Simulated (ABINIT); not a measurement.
A series of runs on CaF2 (Fluorite).

```cif
data_structure
_symmetry_space_group_name_H-M 'P 1'
_symmetry_Int_Tables_number 1
_cell_length_a 3.8622
_cell_length_b 3.8622
_cell_length_c 3.8622
_cell_angle_alpha 60.000
_cell_angle_beta 60.000
_cell_angle_gamma 60.000
_cell_volume 40.74
loop_
_atom_site_label
_atom_site_type_symbol
_atom_site_fract_x
_atom_site_fract_y
_atom_site_fract_z
_atom_site_occupancy
Ca1 Ca 0.00000 0.00000 0.00000 1
F2 F 0.25000 0.25000 0.25000 1
F3 F 0.75000 0.75000 0.75000 1
```

The cell and positions come from the Crystallography Open Database and are kept as given unless a step says otherwise.

Gaps on the mesh. One mesh (4×4×4), Godby-Needs plasmon pole, bands up to a fixed energy, so that their count changes with the cell; hydrostatic strain per length. Fractional positions are the same in all cells. Program: ABINIT 10.8.3.

```tsv
run	strain (%)	PBE gap (eV)	G0W0 gap (eV)
-2 %	-2	7.706	10.645
+0 %	0	7.332	10.295
+1 %	1	7.154	10.127
+2 %	2	6.982	9.966
+3 %	3	6.816	9.807
```

Q: Fit the last column against the strain by a parabola and predict the withheld run, -1 % (strain = -1). How good is the prediction?

A parabola y = a + b x + c x² by least squares on 5 rows; the slopes between neighbouring rows, -0.1750, -0.1680, -0.1610 and -0.1590 eV per %, show how far the series bends.

G0W0: 10.295 −0.1700 x +0.0025 x² eV, with an r.m.s. residual of 0.001 eV. It predicts 10.468 eV; the run gave 10.464 eV, a miss of −0.004 eV, 0 % of the range of the series. The prediction is good.

At zero strain the slopes are −181 (PBE) and −170 (G0W0) meV per %. A change of 1 % in length is 3 % in volume, so the volume deformation potential of this gap is -5.67 eV in G0W0.

Limits: not at the basis limit; coarse k mesh.

Wall times in the study that this comes from, which may hold more runs than are used here (ABINIT, PBE, CaF2, 3 atoms, cutoff 36 Ha), all on 8 MPI ranks of Arm Neoverse N1, shared host:

| run | k-mesh | bands | screening cutoff | frequencies | runs | wall time |
| --- | --- | --- | --- | --- | --- | --- |
| SCF | 6×6×6 | – | – | – | 6 | 8.8 to 12 s each |
| states at fixed density | 4×4×4 | 141 to 161 | – | – | 6 | 29 to 50 s each |
| screening | 4×4×4 | 133 to 153 | 7.2 Ha | plasmon pole | 6 | 46 to 67 s each |
| G0W0 self-energy | 4×4×4 | 133 to 153 | 7.2 Ha | plasmon pole | 6 | 15 to 20 s each |

Each time is that of one step. Some steps read the files of earlier runs, which need not all be listed here.

[Paths, hosts, dates, memory and timing lines, banners, echoed tables and standing remarks are left out of the program output.]

[Logs are printed without paths, hosts, clocks, repeated set-up lines and the standing remarks that a program may print on its own settings, such as how far it seeks lower states.]

[Runs of the session that timed out or met a known fault of the program may be left out.]

[Hosts, paths, dates, database ids (printed as entryN), source tags and the programs' standing remarks are cut or masked in the printed files.]

[G0W0 gaps are taken among the corrected bands and points alone; a level outside them can change the order at an edge.]

[Where the unnamed code stands beside ABINIT at settings called matched, ABINIT's density can come from a denser mesh and the files from another edition; pairs whose starting gaps differed by over 0.03 eV were left out, so agreement reads better than it is.]
